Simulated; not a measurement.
# Sn2SbS2I3 (Cmcm): band gap by G0W0 on LDA, part 2 of 2

Wanted: the gap of Sn2SbS2I3 (Cmcm) with a many-body correction, and the time that it takes.

LDA, then G0W0 on it, plane waves, PAW. Known limits of the many-body steps: finite bands, screening cutoff and k mesh; no spin-orbit coupling in G0W0.

So far. Step 2 (Bands along the symmetry lines): Over mesh and path the gap is 0.561 eV, from k = (-0.450, 0.450, 0.000) to k = (-0.500, 0.500, 0.000), and equal within 1 meV to the least direct gap at k = (-0.500, 0.500, 0.000).

### Step 3. One-shot GW

G0W0 replaces the xc potential by a self-energy built once from the orbitals of the start. Levels are corrected in the window of bands that the input names, at points of the mesh.

This step: G0W0 on LDA, plane waves, PAW.

input.yaml

```yaml
crystal:
  lattice:
    - [2.174357, -7.232554, 0.0]
    - [2.174357, 7.232554, 0.0]
    - [0.0, 0.0, 16.047896]
  atoms:
    - { symbol: Sn, position: [0.866762, 0.133238, 0.479299] }
    - { symbol: Sn, position: [0.133238, 0.866762, 0.979299] }
    - { symbol: Sn, position: [0.133238, 0.866762, 0.520701] }
    - { symbol: Sn, position: [0.866762, 0.133238, 0.020701] }
    - { symbol: Sb, position: [0.795872, 0.204128, 0.75] }
    - { symbol: Sb, position: [0.204128, 0.795872, 0.25] }
    - { symbol: S, position: [0.271246, 0.728754, 0.085388] }
    - { symbol: S, position: [0.271246, 0.728754, 0.414612] }
    - { symbol: S, position: [0.728754, 0.271246, 0.585388] }
    - { symbol: S, position: [0.728754, 0.271246, 0.914612] }
    - { symbol: I, position: [0.567315, 0.432685, 0.132419] }
    - { symbol: I, position: [0.432685, 0.567315, 0.632419] }
    - { symbol: I, position: [0.850178, 0.149822, 0.25] }
    - { symbol: I, position: [0.432685, 0.567315, 0.867581] }
    - { symbol: I, position: [0.567315, 0.432685, 0.367581] }
    - { symbol: I, position: [0.149822, 0.850178, 0.75] }
kpoints:
  mp_grid: { grid: [4, 4, 2] }
hamiltonian:
  xc: lda
  pseudopotentials: { kind: paw, source: dft }
scf:
  occupations: { method: fixed }
gw:
  n_empty_bands: 1506
  ecut_chi: 120.0
  qp_bands: [v4, c4]
  qp_kpoints: band_edges
  screening: { model: contour_deformation }
```

Run with:

```bash
> dft run input.yaml --threads 16 --pin off --max-ram 82944MiB --backend cuda --events-out ev --progress --plain --runs-dir out --devices 1 --max-vram 78GiB
```

Numbers of over 12 decimals in the logs are rounded to 6 here.

The program printed:

```text
GPUs: using 1 of 1 available (devices: 1).
[...]
Crystal: 16 atoms, lattice volume = 504.743 Å³
Basis set: ecut = 640 eV, 18479 PW (Γ)
Bands: 154, of which v1, the nominal top of the filled ones, is band 128 counted from 1 (127 counted from 0)
Symmetry: 8 space group operations
[...]
k-points: 14 of 32
[...]
SCF iter   1: F=—  HF=-104185.418735 eV  |F-HF|=—  |Δ(HF+E_count)|=         —  Δρ=4.65e-2  dr2=4.72e1  ethr=3.10e-3  ⟨swp⟩=5.2  Hψ=6699  notcnv=0  defer=303
[...]
SCF iter   6: F=—  HF=-104174.805775 eV  |F-HF|=—  |Δ(HF+E_count)|=   2.84e-4  Δρ=1.95e-4  dr2=2.42e-4  ethr=1.02e-6  ⟨swp⟩=2.0  Hψ=2784  notcnv=0  defer=336
[...]
SCF iter   8: F=—  HF=-104174.805786 eV  |F-HF|=—  |Δ(HF+E_count)|=   2.11e-7  Δρ=1.83e-5  dr2=2.96e-6  ethr=8.51e-9  ⟨swp⟩=2.0  Hψ=3598  notcnv=0  defer=294
SCF iter   9: F=—  HF=-104174.805786 eV  |F-HF|=—  |Δ(HF+E_count)|=   2.59e-7  Δρ=4.54e-6  dr2=1.35e-7  ethr=1.16e-9  ⟨swp⟩=2.0  Hψ=3598  notcnv=0  defer=294
[...]
SCF 1 converged in 10 iterations: F = -104174.805786 eV  dr2 = 1.09e-8
[...]
SCF converged after 10 iterations
[...]
4   132      9.0085    -9.9641    -3.7062   -13.9604  0.7334     9.3015     9.2985  root
     5   125      6.5124   -16.2454     1.4599   -14.4784  0.7241     6.2021     6.2054  root *
     5   126      6.5124   -16.2454     1.4599   -14.4784  0.7241     6.2021     6.2054  root *
     5   127      6.7995   -16.8131     1.5089   -15.0084  0.7266     6.5012     6.5037  root *
     5   128      6.7995   -16.8131     1.5089   -15.0084  0.7266     6.5012     6.5037  root *
     5   129      8.7524    -9.5162    -3.6464   -13.4666  0.7427     9.0591     9.0564  root *
     5   130      8.7524    -9.5162    -3.6464   -13.4666  0.7427     9.0591     9.0564  root *
     5   131      8.8790    -9.9809    -3.5831   -13.8459  0.7387     9.1632     9.1608  root *
     5   132      8.8790    -9.9809    -3.5831   -13.8459  0.7387     9.1632     9.1608  root *
     8   125      6.4198   -16.7758     1.6210   -14.8795  0.7187     6.1425     6.1445  root
     8   126      6.6682   -16.2974     1.2400   -14.8249  0.7246     6.4337     6.4357  root
     8   127      6.7164   -16.9099     1.6293   -14.9652  0.7231     6.3975     6.4010  root
     8   128      6.8857   -16.4325     1.3102   -14.8222  0.7303     6.5829     6.5856  root
     8   129      8.5782    -9.9885    -3.5149   -13.7929  0.7426     8.8701     8.8677  root
     8   130      8.8283   -10.2641    -3.6173   -14.1677  0.7329     9.1172     9.1146  root
     8   131      8.8979   -10.2096    -3.7158   -14.2347  0.7340     9.2104     9.2072  root
     8   132      9.0304   -10.4233    -3.7440   -14.4686  0.7271     9.3349     9.3316  root
     9   125      6.4921   -16.5832     1.6629   -14.6106  0.7182     6.1796     6.1824  root
     9   126      6.4921   -16.5832     1.6629   -14.6106  0.7182     6.1796     6.1824  root
     9   127      6.8605   -16.4777     1.3097   -14.8783  0.7296     6.5682     6.5708  root
     9   128      6.8605   -16.4777     1.3097   -14.8783  0.7296     6.5682     6.5708  root
     9   129      8.7015   -10.1890    -3.5427   -14.0133  0.7377     8.9854     8.9831  root
     9   130      8.7015   -10.1890    -3.5427   -14.0133  0.7377     8.9854     8.9831  root
     9   131      8.9476   -10.2126    -3.7199   -14.2429  0.7334     9.2612     9.2579  root
     9   132      8.9476   -10.2126    -3.7199   -14.2429  0.7334     9.2612     9.2579  root
    10   125      6.6406   -16.6097     1.2106   -15.1702  0.7263     6.4101     6.4116  root
    10   126      6.8528   -16.9634     1.3608   -15.2737  0.7336     6.5209     6.5240  root
    10   127      6.9432   -16.1896     1.2313   -14.7067  0.7269     6.6891     6.6915  root
    10   128      7.2099   -16.5518     1.1725   -15.1273  0.7309     6.9563     6.9580  root
    10   129      8.1429   -10.2739    -3.2801   -13.8376  0.7502     8.4283     8.4266  root
    10   130      8.2895    -9.7459    -3.3763   -13.3976  0.7487     8.5667     8.5650  root
    10   131      8.4607   -10.2374    -3.5174   -14.0421  0.7375     8.7503     8.7480  root
    10   132      8.6030   -10.2885    -3.6357   -14.2159  0.7327     8.8976     8.8948  root
    11   125      6.6310   -16.5341     1.3345   -14.9271  0.7260     6.3561     6.3585  root
    11   126      6.6310   -16.5341     1.3345   -14.9271  0.7260     6.3561     6.3585  root
    11   127      7.1198   -16.4690     1.2250   -14.9846  0.7294     6.8584     6.8603  root
    11   128      7.1198   -16.4690     1.2250   -14.9846  0.7294     6.8584     6.8603  root
    11   129      8.2650   -10.2788    -3.3200   -13.8728  0.7473     8.5406     8.5390  root
    11   130      8.2650   -10.2788    -3.3200   -13.8728  0.7473     8.5406     8.5390  root
    11   131      8.5261   -10.2417    -3.5761   -14.1079  0.7354     8.8187     8.8162  root
    11   132      8.5261   -10.2417    -3.5761   -14.1079  0.7354     8.8187     8.8162  root
    12   125      6.7148   -16.5792     1.2256   -15.1010  0.7285     6.4603     6.4622  root
    12   126      6.8071   -16.7872     1.2496   -15.2320  0.7331     6.4988     6.5015  root
    12   127      6.8953   -16.2137     1.2282   -14.7253  0.7271     6.6331     6.6351  root
    12   128      7.2574   -16.5252     1.1470   -15.1179  0.7323     6.9955     6.9972  root
    12   129      7.8185    -9.4514    -3.1884   -12.9248  0.7586     8.1048     8.1035  root
    12   130      8.2839    -9.9698    -3.4976   -13.7640  0.7458     8.5829     8.5805  root
    12   131      8.3126    -9.9407    -3.4957   -13.7259  0.7415     8.6042     8.6021  root
    12   132      8.4817   -10.0666    -3.5967   -13.9547  0.7368     8.7755     8.7731  root
    13   125      6.7581   -16.7952     1.3141   -15.2034  0.7285     6.4781     6.4803  root
    13   126      6.7581   -16.7952     1.3141   -15.2034  0.7285     6.4781     6.4803  root
    13   127      7.1224   -16.4850     1.2284   -14.9827  0.7304     6.8463     6.8485  root
    13   128      7.1224   -16.4850     1.2284   -14.9827  0.7304     6.8463     6.8485  root
    13   129      7.9689    -9.4366    -3.3520   -13.0880  0.7572     8.2700     8.2683  root
    13   130      7.9689    -9.4366    -3.3520   -13.0880  0.7572     8.2700     8.2683  root
    13   131      8.3921    -9.9871    -3.5458   -13.8237  0.7394     8.6851     8.6829  root
    13   132      8.3921    -9.9871    -3.5458   -13.8237  0.7394     8.6851     8.6829  root
```

Run time: 5.1 min. Hardware: 1 × NVIDIA GB200 (shared by 2 runs) with 16 threads of Arm Neoverse V2, shared host; peak memory 15 GiB.

Numbers from this step:

| Item | Value |
| --- | --- |
| bands summed | 1634 |
| RPA ε∞ on this mesh (eigenvalues) | 9.374, 13.08, 13.11 |
| plane waves in the screening matrix | 1511 |
| q-points in the mesh | 32 |
| G0W0 gap over the corrected points | 1.106 eV |
| k of the valence top | -0.5, -0.5, 0 |
| k of the conduction bottom | -0.5, -0.5, 0 |
| starting gap on the mesh | 0.5611 eV |
| Z at the valence top | 0.7323 |
| Z at the conduction bottom | 0.7586 |
| least direct G0W0 gap over the corrected points | 1.106 eV |

Over 12 of 14 irreducible mesh points the G0W0 gap is 1.106 eV, direct, at k = (-0.500, -0.500, 0.000). The LDA gap of this run on the mesh is 0.561 eV. The two states that bound the G0W0 gap lie that far apart at the start, so the correction of the gap is 1.106 − 0.561 = +0.545 eV. The start of this run differs from the step before in mesh (6×6×2 and 4×4×2), files (soft_2 PAW and hard PAW) and plane-wave cutoff (420 eV and 640 eV). The program's warnings for this run: eigensolver not converged; metallic iterate.

Labels follow the order of the start: v1 is the top filled band, c1 the lowest empty one; levels that stay degenerate share a row, the window can cut a multiplet, doubted levels are not marked in this list, bands outside the window were not corrected, and the list may be a part of the corrected levels. Levels before and after the correction, in eV, zero at the valence-band top of each column:

|  | conduction bottom | valence top |
| --- | --- | --- |
| Kohn-Sham | 0.56 | 0.00 |
| G0W0 | 1.11 | 0.00 |

|  | level | occupation | energy (eV) |
| --- | --- | --- | --- |
| Kohn-Sham | (-0.5 -0.5 0) v4 | 2 | -0.543 |
| Kohn-Sham | (-0.5 -0.5 0) v3 | 2 | -0.450 |
| Kohn-Sham | (-0.5 -0.5 0) v2 | 2 | -0.362 |
| Kohn-Sham | (-0.5 -0.5 0) v1 | 2 | 0.000 |
| Kohn-Sham | (-0.5 -0.5 0) c1 | 0 | 0.561 |
| Kohn-Sham | (-0.5 -0.5 0) c2 | 0 | 1.027 |
| Kohn-Sham | (-0.5 -0.5 0) c3 | 0 | 1.055 |
| Kohn-Sham | (-0.5 -0.5 0) c4 | 0 | 1.224 |
| G0W0 | (-0.5 -0.5 0) v4 | 2 | -0.535 |
| G0W0 | (-0.5 -0.5 0) v3 | 2 | -0.496 |
| G0W0 | (-0.5 -0.5 0) v2 | 2 | -0.362 |
| G0W0 | (-0.5 -0.5 0) v1 | 2 | 0.000 |
| G0W0 | (-0.5 -0.5 0) c1 | 0 | 1.106 |
| G0W0 | (-0.5 -0.5 0) c2 | 0 | 1.583 |
| G0W0 | (-0.5 -0.5 0) c3 | 0 | 1.605 |
| G0W0 | (-0.5 -0.5 0) c4 | 0 | 1.776 |

The parts of the quasiparticle energy for the two states that bound the G0W0 gap, in eV on the run's own scale (QP = start + Σx + Σc − Vxc, with Σc at the quasiparticle energy):

| edge | k | band | start | Σx | Σc | Vxc | Z | QP |
| --- | --- | --- | --- | --- | --- | --- | --- | --- |
| valence top | (-0.500, -0.500, 0.000) | 128 | 7.257 | −16.525 | 1.147 | −15.118 | 0.732 | 6.997 |
| conduction bottom | (-0.500, -0.500, 0.000) | 129 | 7.819 | −9.451 | −3.188 | −12.925 | 0.759 | 8.104 |

### Step 4. Spin-orbit coupling in LDA

This run has two-component orbitals with spin-orbit coupling.

This step: DFT, LDA with spin-orbit coupling, plane waves, PAW.

input.yaml, as its differences from that of step 3:

```diff
@@ -23,13 +23,24 @@
 kpoints:
-  mp_grid: { grid: [4, 4, 2] }
+  mp_grid: { grid: [6, 6, 2] }
+  band_path:
+    path:
+      - [0.0, 0.0, 0.0]
+      - [-0.5, 0.5, 0.0]
+      - [-0.27259531, 0.72740469, 0.0]
+      - [0.27259531, 0.27259531, 0.0]
+      - [0.0, 0.0, 0.5]
+      - [0.27259531, 0.27259531, 0.5]
+      - [-0.27259531, 0.72740469, 0.5]
+      - [-0.5, 0.5, 0.5]
+      - [-0.45, 0.45, 0.0]
+    npoints: 1
 hamiltonian:
   xc: lda
-  pseudopotentials: { kind: paw, source: dft }
 scf:
-  occupations: { method: fixed }
-gw:
-  n_empty_bands: 1506
-  ecut_chi: 120.0
-  qp_bands: [v4, c4]
-  qp_kpoints: band_edges
-  screening: { model: contour_deformation }
+  occupations: { method: fermi_dirac, width: 0.02 }
+  n_extra_bands: 18
+magnetization:
+  noncollinear: true
+  spin_orbit: true
+output:
+  eigenvalues: true
```

The program printed:

```text
[...]
GPUs: using 1 of 1 available (devices: 1).
[...]
non-collinear run that drives no moment, with spin-orbit: no starting moment large enough to seed its density (crystal.atoms[].spin), no starting occupations that ask for one, no magnetisation constraint and no magnetic field, so the semilocal B_xc is pinned to zero
[...]
Crystal: 16 atoms, lattice volume = 504.743 Å³
Basis set: ecut = 420 eV, 9907 PW (Γ)
Bands: 230, of which v1, the nominal top of the filled ones, is band 212 counted from 1 (211 counted from 0)
Symmetry: 8 space group operations + 8 with time reversal
[...]
k-points: 26 of 72
Projection manifold: j_resolved (fully-relativistic pseudo-atomic orbitals)
[...]
SCF iter   1: F=—  HF=-83845.633635 eV  |F-HF|=—  |Δ(HF+E_count)|=         —  Δρ=3.53e-2  dr2=3.13e1  dr2_m=0.00e0 (ungated)  ethr=3.10e-3  |M|=0.00e0 ∫|m|=0.00e0 μB  |m|>n=0.0e0 m-floor=0.0e0 τ_xc=0.0e0  β_m=0.30  ⟨swp⟩=6.2  Hψ=15105  notcnv=0  defer=4
[...]
spin=Noncollinear: Resta preconditioning applied to the charge; magnetization (m_x, m_y, m_z) channels mix plain (no charge-response kernel on spin).
SCF iter   2: F=—  HF=-83841.165962 eV  |F-HF|=—  |Δ(HF+E_count)|=    4.47e0  Δρ=2.06e-2  dr2=1.03e1  dr2_m=0.00e0 (ungated)  ethr=3.10e-3  |M|=0.00e0 ∫|m|=0.00e0 μB  |m|>n=0.0e0 m-floor=0.0e0 τ_xc=0.0e0  β_m=0.49  ⟨swp⟩=3.0  Hψ=4163  notcnv=0  defer=316
[...]
SCF 1 converged in 10 iterations: F = -83838.720736 eV  dr2 = 3.59e-8
[...]
SCF converged after 10 iterations
[...]
```

Elapsed: 15 s, on 1 × NVIDIA GB200 (shared by 2 runs) with 16 threads; peak memory 2.2 GiB.

This step gave:

| Property | Result |
| --- | --- |
| gap | 0.4471 eV |
| valence top at | Y |
| conduction bottom at | Y |
| least direct gap | 0.4471 eV |

Over mesh and listed points the gap is 0.447 eV, direct, at k = (-0.500, 0.500, 0.000). LDA+SOC against LDA: 0.447 − 0.561 = −0.114 eV. Mesh, set of files and cutoff are the same, but the valence top lies at another k point, so this need not be the shift of one pair of states. The spin-orbit run sees mesh and listed points alone, so its gap is an upper bound: the coupling can move an edge off these points, and the change over the zone, its sign included where it is small, is not known.

### Step 5. The runs together

Each gap is the least one over the points named; times are wall times on shared hosts, not benchmarks. A G0W0 time includes the run's own self-consistent start. Runs with listed points see these and the mesh alone, so an edge that moves elsewhere is missed. Rows marked * are further runs, not shown as steps, whose inputs differ from the G0W0 step on the same start in the columns given; solver thresholds can differ too. Symmetry makes (-0.500, 0.500, 0.000) and (-0.500, -0.500, 0.000) one point.

| level | mesh | files, cutoff | bands summed, screening | points | gap (eV) | valence top | conduction bottom | least direct gap (eV) | time |
| --- | --- | --- | --- | --- | --- | --- | --- | --- | --- |
| LDA | 6×6×2 | soft_2 PAW, 420 eV | - | mesh and path | 0.561 | (-0.450, 0.450, 0.000) | (-0.500, 0.500, 0.000) | 0.561 | 5.9 s |
| LDA+SOC | 6×6×2 | soft_2 PAW, 420 eV | - | mesh and listed points | 0.447 | (-0.500, 0.500, 0.000) | (-0.500, 0.500, 0.000) | 0.447 | 15 s |
| G0W0@LDA* | 4×4×2 | hard PAW, 640 eV | 799, 70 eV | 12 of 14 irreducible mesh points | 1.046 | (-0.500, -0.500, 0.000) | (-0.500, -0.500, 0.000) | 1.046 | 2.6 min |
| G0W0@LDA | 4×4×2 | hard PAW, 640 eV | 1634, 120 eV | 12 of 14 irreducible mesh points | 1.106 | (-0.500, -0.500, 0.000) | (-0.500, -0.500, 0.000) | 1.106 | 5.1 min |
| G0W0@LDA* | 6×6×2 | hard PAW, 640 eV | 799, 70 eV | 21 of 26 irreducible mesh points | 1.051 | (-0.500, -0.500, 0.000) | (-0.500, -0.500, 0.000) | 1.051 | 8.3 min |

### Step 6. Outcome

| Item | Value |
| --- | --- |
| LDA gap over mesh and path | 0.561 eV, from k = (-0.450, 0.450, 0.000) to k = (-0.500, 0.500, 0.000), and equal within 1 meV to the least direct gap at k = (-0.500, 0.500, 0.000) |
| G0W0@LDA gap over 12 of 14 irreducible mesh points | 1.106 eV, direct, at k = (-0.500, -0.500, 0.000) |
| LDA+SOC gap over mesh and listed points | 0.447 eV |
| GW settings | 4×4×2 mesh, 1506 empty bands, screening to 120 eV, hard PAW files |
| known limits | finite bands, screening cutoff and k mesh; no spin-orbit coupling in G0W0 |

**Reading.** Over 12 of 14 irreducible mesh points the G0W0 gap is 1.106 eV, direct, at k = (-0.500, -0.500, 0.000). The LDA gap of this run on the mesh is 0.561 eV. The two states that bound the G0W0 gap lie that far apart at the start, so the correction of the gap is 1.106 − 0.561 = +0.545 eV. The valence state moves by 6.997 − 7.257 = −0.260 eV and the conduction state by 8.104 − 7.819 = +0.285 eV, on the run's own scale; with 799 bands the edge states move by +0.012 and +0.497 eV, so the split between the edges depends on the bands and cutoff. Over mesh and path, LDA puts the valence top at k = (-0.450, 0.450, 0.000), which is no corrected point. The start's gap on the mesh of the G0W0 run, 0.561 eV, is no wider than the 0.561 eV found there (the runs differ in mesh (6×6×2 and 4×4×2), files (soft_2 PAW and hard PAW) and plane-wave cutoff (420 eV and 640 eV)), so it is not shown that this mesh misses an edge. Levels at other points were not corrected, so a lower G0W0 gap elsewhere in the zone is not ruled out. From 799 bands and 70 eV to 1634 bands and 120 eV the gap moves by 1.106 − 1.046 = +0.060 eV; bands and screening cutoff rise together, so their parts are not told apart. Two runs can't test a law of convergence, so the limit is not known. With the 6×6×2 mesh in place of the 4×4×2 mesh and all else as in the G0W0@LDA row with 799 bands, the gap differs by 1.051 − 1.046 = +0.005 eV, and that of the start by 0.561 − 0.561 = +0.000 eV. LDA+SOC against LDA: 0.447 − 0.561 = −0.114 eV. Mesh, set of files and cutoff are the same, but the valence top lies at another k point, so this need not be the shift of one pair of states. The spin-orbit run sees mesh and listed points alone, so its gap is an upper bound: the coupling can move an edge off these points, and the change over the zone, its sign included where it is small, is not known. What spin-orbit coupling does to the G0W0 levels was not computed, so no sum with the G0W0 gap is formed. For the G0W0 step: the program's warnings for this run: eigensolver not converged; metallic iterate. For the further run with 799 bands on the 4×4×2 mesh, the program warns: metallic iterate. For the further run with 799 bands on the 6×6×2 mesh, the program warns: metallic iterate. The G0W0 runs are scalar-relativistic. G0W0 is shown with one set of atomic data (hard PAW), so the error from the files is not known here.

[Paths, hosts, dates, memory and timing lines, banners, echoed tables and standing remarks are left out of the program output.]

[Logs are printed without paths, hosts, clocks, repeated set-up lines and the standing remarks that a program may print on its own settings, such as how far it seeks lower states.]

[Runs of the session that timed out or met a known fault of the program may be left out.]

[Cells called generated may have been cut or substituted from an entry of the Crystallography Open Database or the Materials Project.]

[Hosts, paths, dates, database ids (printed as entryN), source tags and the programs' standing remarks are cut or masked in the printed files.]

[Where an RPA ε∞ is given, it is that of the G0W0 mesh and is not shown converged in it. Names of k-points follow the symmetry that the program found, which can be lower than the space group named. Band edges on a path are those of the sampled points; other points can move an edge, and change direct to indirect where valleys lie close.]

[Hybrid gaps are those of their k-mesh and are not shown converged in it.]
